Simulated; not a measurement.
# CrBr2: parallel and opposed starts, part 2 of 2

Aim: find out whether CrBr2 carries moments, and which collinear order costs least.

Plane-wave spin-polarised DFT; first run at PBEsol with U = 3.5 eV on Cr d; each input names its own settings.

So far, largest site moment (μB): step 2 (order 1, typed as ferro +) 3.59; step 3 (order 2, typed as antiferro q=(1/2,1/2,0) +−) 3.58.

## Step 4: Start 3: antiferro q=(0,1/2,0) +−

Level of this step: PBEsol with U = 3.5 eV on Cr d; plane-wave spin-polarised DFT, collinear, default PAW files, self-consistent single point.

A self-consistent run from these starting moments shows which magnetic state they lead to.

The shells start from the occupation matrices of the lowest run so far, in the hope that the orders share one orbital state.

The cell is doubled to 6 atoms to hold this order.

This run holds the same structure in another cell (a 8.337 → 4.168 Å, b 7.489 → 8.337 Å, α 96.4 → 95.8°, γ 26.1 → 52.1°).

input.yaml

```yaml
crystal:
  lattice:
    - [3.744669, -1.831055, 0.0]
    - [7.489338, 3.66211, 0.0]
    - [-0.726847, 0.0, 6.465946]
  atoms:
    - { symbol: Cr, position: [0.0, 0.0, 0.0], spin: 3.0 }
    - { symbol: Cr, position: [0.0, 0.5, 0.0], spin: -3.0 }
    - { symbol: Br, position: [0.645774, 0.322887, 0.233228] }
    - { symbol: Br, position: [0.645774, 0.822887, 0.233228] }
    - { symbol: Br, position: [0.354226, 0.177113, 0.766772] }
    - { symbol: Br, position: [0.354226, 0.677113, 0.766772] }
magnetization:
  spin_polarized: true
kpoints:
  mp_grid: { grid: [10, 5, 6] }
hamiltonian:
  xc: pbesol
  hubbard:
    occupation_matrices:
      a0_more:
        matrix:
          - [0.9937, 0.0011, 0.0, -0.0001, 0.0]
          - [0.0011, 0.9867, 0.0, -0.0053, 0.0]
          - [0.0, 0.0, 0.5297, 0.0, 0.2851]
          - [-0.0001, -0.0053, 0.0, 0.9902, 0.0]
          - [0.0, 0.0, 0.2851, 0.0, 0.8199]
      a0_less:
        matrix:
          - [0.0329, -0.0052, 0.0, 0.0041, 0.0]
          - [-0.0052, 0.0455, 0.0, 0.0106, 0.0]
          - [0.0, 0.0, 0.1331, 0.0, -0.0633]
          - [0.0041, 0.0106, 0.0, 0.0466, 0.0]
          - [0.0, 0.0, -0.0633, 0.0, 0.0697]
    sites:
      - { site: 0, l: d, u_eff: 3.5, starting_ns: [{ spin: up, occupation_matrix: a0_more }, { spin: down, occupation_matrix: a0_less }] }
      - { site: 1, l: d, u_eff: 3.5, starting_ns: [{ spin: up, occupation_matrix: a0_less }, { spin: down, occupation_matrix: a0_more }] }
scf:
  occupations: { method: fermi_dirac, width: 0.05 }
  lower_state_search: "off"
checkpoint:
  write: ground.run
  compress: false
  write_wavefunctions: false
  write_every: 100000
```

Launch:

```console
dft run input.yaml --threads 4 --pin off --max-ram 8192MiB --backend cpu --events-out ev --progress --plain --runs-dir out
```

Numbers of over 12 decimals in the logs are rounded to 6 here.

Output:

```text
[...]
Crystal: 6 atoms, lattice volume = 177.340 Å³
Basis set: ecut = 420 eV, 3447 PW (Γ)
Bands: 38, of which v1, the nominal top of the filled ones, is band 28 counted from 1 (27 counted from 0)
Symmetry: 2 space group operations
[...]
k-points: 152 of 300
[...]
Starting moments: Σ|m| = 6 μB on 2 of 6 sites
[...]
Free energy (F): -17645.291594 eV
[...]
Internal energy: -17645.291594 eV  (E = F + TS)
E sigma→0 (E₀):  -17645.291594 eV
Fermi energy:    4.204475 eV
[...]
--- Specified on-site occupations, and those of the state reported ---
  electrons in the specified blocks: 9.2960 specified, 9.3009 found
[...]
Occupation matrices written to <dir>
[key lines of the parts left out:]
SCF converged after 14 iterations
Magnetization: 0.0000 μB (28.0000 up, 28.0000 down)
```

Elapsed: 17 s, on 4 threads of Intel Xeon 6975P-C (Granite Rapids), shared host; peak memory 1.7 GiB.

Site moment by atom:

```
atom  site moment (μB)
 Cr1              3.58
 Cr2             -3.58
 Br3             -0.01
 Br4              0.01
 Br5              0.01
 Br6             -0.01
```

The run ends antiferromagnetic, with moments up to 3.58 μB, 0.0933 meV an atom below the first run in free energy.

## Step 5: Run 4 (ferro +)

The density is converged from the given moments; the state reached depends on that start.

The same order again, its shells started from the orbital state of the lowest run.

input.yaml

```yaml
crystal:
  lattice:
    - [3.744669, -1.831055, 0.0]
    - [3.744669, 1.831055, 0.0]
    - [-0.726847, 0.0, 6.465946]
  atoms:
    - { symbol: Cr, position: [0.0, 0.0, 0.0], spin: 3.0 }
    - { symbol: Br, position: [0.645774, 0.645774, 0.233228] }
    - { symbol: Br, position: [0.354226, 0.354226, 0.766772] }
magnetization:
  spin_polarized: true
kpoints:
  mp_grid: { grid: [10, 10, 6] }
hamiltonian:
  xc: pbesol
  hubbard:
    occupation_matrices:
      a0_more:
        matrix:
          - [0.9937, 0.0011, 0.0, -0.0001, 0.0]
          - [0.0011, 0.9867, 0.0, -0.0053, 0.0]
          - [0.0, 0.0, 0.5297, 0.0, 0.2851]
          - [-0.0001, -0.0053, 0.0, 0.9902, 0.0]
          - [0.0, 0.0, 0.2851, 0.0, 0.8199]
      a0_less:
        matrix:
          - [0.0329, -0.0052, 0.0, 0.0041, 0.0]
          - [-0.0052, 0.0455, 0.0, 0.0106, 0.0]
          - [0.0, 0.0, 0.1331, 0.0, -0.0633]
          - [0.0041, 0.0106, 0.0, 0.0466, 0.0]
          - [0.0, 0.0, -0.0633, 0.0, 0.0697]
    sites:
      - { site: 0, l: d, u_eff: 3.5, starting_ns: [{ spin: up, occupation_matrix: a0_more }, { spin: down, occupation_matrix: a0_less }] }
scf:
  occupations: { method: fermi_dirac, width: 0.05 }
  lower_state_search: "off"
checkpoint:
  write: ground.run
  compress: false
  write_wavefunctions: false
  write_every: 100000
```

Output:

```text
[...]
Crystal: 3 atoms, lattice volume = 88.670 Å³
Basis set: ecut = 420 eV, 1723 PW (Γ)
Bands: 20, of which v1, the nominal top of the filled ones, is band 14 counted from 1 (13 counted from 0)
Symmetry: 4 space group operations
[...]
k-points: 172 of 600
[...]
Starting moments: Σ|m| = 3 μB on 1 of 3 sites
[...]
Per-site moments (μB) at R_I (Å): [(3.589852, 1.049847), (-0.057366, 1.049847), (-0.057366, 1.049847)]
Free energy (F): -8822.645517 eV
[...]
Internal energy: -8822.645517 eV  (E = F + TS)
E sigma→0 (E₀):  -8822.645517 eV
Fermi energy:    4.299164 eV
[...]
--- Specified on-site occupations, and those of the state reported ---
  electrons in the specified blocks: 4.6480 specified, 4.6466 found
[...]
Occupation matrices written to <dir>
[key lines of the parts left out:]
SCF converged after 11 iterations
Magnetization: 4.0000 μB (16.0000 up, 12.0000 down)
```

Run time: 6.2 s. Hardware: 4 threads; peak memory 0.81 GiB; 23 s of CPU time.

The run ends ferromagnetic, with moments up to 3.59 μB.

It ends on the same state as the earlier run of this order.

## Step 6: Energies of the orders

Lowest of the starts tried; no proof of the ground state. Ranking, by row:

```
               typed order        final state  order kept  energy over the lowest (meV an atom)  energy (meV a magnetic atom)  largest moment (μB)  net moment (μB a cell)  atoms
antiferro q=(1/2,1/2,0) +-  antiferromagnetic         yes                                     0                             0                3.585                       0      6
  antiferro q=(0,1/2,0) +-  antiferromagnetic         yes                                 1.243                         3.728                3.577                       0      6
                   ferro +      ferromagnetic         yes                                 1.336                         4.008                 3.59                       4      3
```

## Step 7: Check by the couplings

Couplings from a run on the lowest state (constrained moments), the nearest shells, then any above a tenth of the largest J:

```
 pair  distance (Å)  mean J (meV)  range within the shell (meV)
Cr–Cr          3.66         0.595                             0
Cr–Cr          4.17        -0.636                             0
Cr–Cr          6.51       0.00154                             0
Cr–Cr          6.65       -6.1e-4                             0
Cr–Cr          7.32        -0.408                             0
Cr–Cr          7.37        0.0197                             0
Cr–Cr          7.47       0.00912                             0
Cr–Cr          7.49      -0.00722                             0
```

With E = −Σ J e·e over ordered pairs, summed pair by pair out to 11.61 Å, the orders cost (meV a magnetic atom):

```
               typed order  self-consistent  from the couplings
antiferro q=(1/2,1/2,0) +-              0.0                 0.0
  antiferro q=(0,1/2,0) +-              3.7                 4.9
                   ferro +              4.0                 5.1
```

## Step 8: What came out

```
lowest state found                : antiferromagnetic (typed antiferro q=(1/2,1/2,0) +−)
largest site moment in that state : 3.58 μB
net moment a cell in that state   : 0 μB
next state                        : antiferromagnetic, 3.73 meV a magnetic atom higher
```

Of the runs that finished, the antiferromagnetic state from the start «antiferro q=(1/2,1/2,0) +−» lies lowest, with moments up to 3.58 μB, 3.7 meV a magnetic atom below the next, another antiferromagnetic state. The moments on Cr change by no more than 1 % between the orders, so they keep their size. A coupling run on the lowest state with moments reads a negative rotation (-0.27 meV a cell at q = (0.20, 0.00, -0.50) of its cell, a point of a coarse mesh), so another order, collinear or not, may lie lower; for orders in the ranking the self-consistent energies outweigh this reading. The couplings rank the orders as the self-consistent runs do; the largest miss is 1.20 meV, on an order at 3.73 meV.

Caveats: Only 3 distinct end states were reached, which is no proof of the ground state: further patterns and wavevectors are not in the ranking. The cell is a computed entry of a database, at its computed volume; whether it is the phase that this substance takes at low temperature was not checked, so the results belong to this structure alone. The program's own search for lower states was off in the run that this rests on.

[Logs and program files are shortened in this print: banners, set-up blocks, solver, clock and traceback lines can be left out without a mark of their own.]

[Logs are printed without paths, hosts, clocks, repeated set-up lines and the standing remarks that a program may print on its own settings, such as how far it seeks lower states.]

[Hosts, paths, dates, database ids (printed as entryN), source tags and the programs' standing remarks are cut or masked in the printed files.]

[Where a cell is said to come from a database of computed structures, the database is the Materials Project.]
